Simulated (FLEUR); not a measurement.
Entries from a set of simulations; values are calculated unless marked as measured.

```cif
data_gdpd3
_symmetry_space_group_name_H-M 'Pm-3m'
_symmetry_Int_Tables_number 221
_cell_length_a 4.0800
_cell_length_b 4.0800
_cell_length_c 4.0800
_cell_angle_alpha 90.000
_cell_angle_beta 90.000
_cell_angle_gamma 90.000
_cell_volume 67.92
loop_
_atom_site_label
_atom_site_type_symbol
_atom_site_symmetry_multiplicity
_atom_site_Wyckoff_symbol
_atom_site_fract_x
_atom_site_fract_y
_atom_site_fract_z
_atom_site_occupancy
Gd1 Gd 1 a 0.00000 0.00000 0.00000 1
Pd1 Pd 3 c 0.00000 0.50000 0.50000 1
_calc_subject 'Magnetic state of GdPd3 from several starts'
_calc_method 'PBE with U = 6 eV on Gd f; all-electron FLAPW, Dirac cores, scalar-relativistic bands'
_calc_program 'FLEUR MaX-R8.1'
_calc_settings_of_one_run 'kmax 3.6 1/bohr, gmax 10.8 1/bohr, muffin tin radii Gd: 2.66, Pd: 2.66 bohr, lmax Gd: [10, 8], Pd: [10, 8], hist occupations, smearing width 0.05 eV, mixer Anderson, mixing 0.05, max iterations 120, stop 0.0001 me/bohr³, collinear spin, 8×4×8 k-mesh, double counting FLL, mesh matched on, seeded occupations whole cubic f orbitals, Hund's first rule, starting moments 7 -7 0 0 0 0 0 0 μB'
_calc_cost '5 runs, 12 min in all on 4 MPI ranks of Intel Xeon Platinum 8488C (Sapphire Rapids), shared host (the runs of this entry)'
_calc_notes 'The database entry behind the starting cell differs from later determinations by our own check (about 0.3 % short). Only 5 starts were tried; other patterns of signs, canted and longer-period orders were not.'
_calc_lowest_state_found 'antiferromagnetic (initial antiferro q=(0,1/2,1/2) +-)'
_calc_largest_site_spin_moment '7.06 μB'
_calc_next_finished_state 'antiferromagnetic, 0.898 meV a seeded atom higher'
_calc_spinless_run_over_the_lowest_under_a_u_no_clean_measure_of_the_moments '9827 meV a seeded atom'
```

[Logs and program files are shortened in this print: banners, set-up blocks, solver, clock and traceback lines can be left out without a mark of their own.]

[Logs are printed without paths, hosts, clocks, repeated set-up lines and the standing remarks that a program may print on its own settings, such as how far it seeks lower states.]

[Hosts, paths, dates, database ids (printed as entryN), source tags and the programs' standing remarks are cut or masked in the printed files.]

[Where a cell is said to come from a database of computed structures, the database is the Materials Project.]
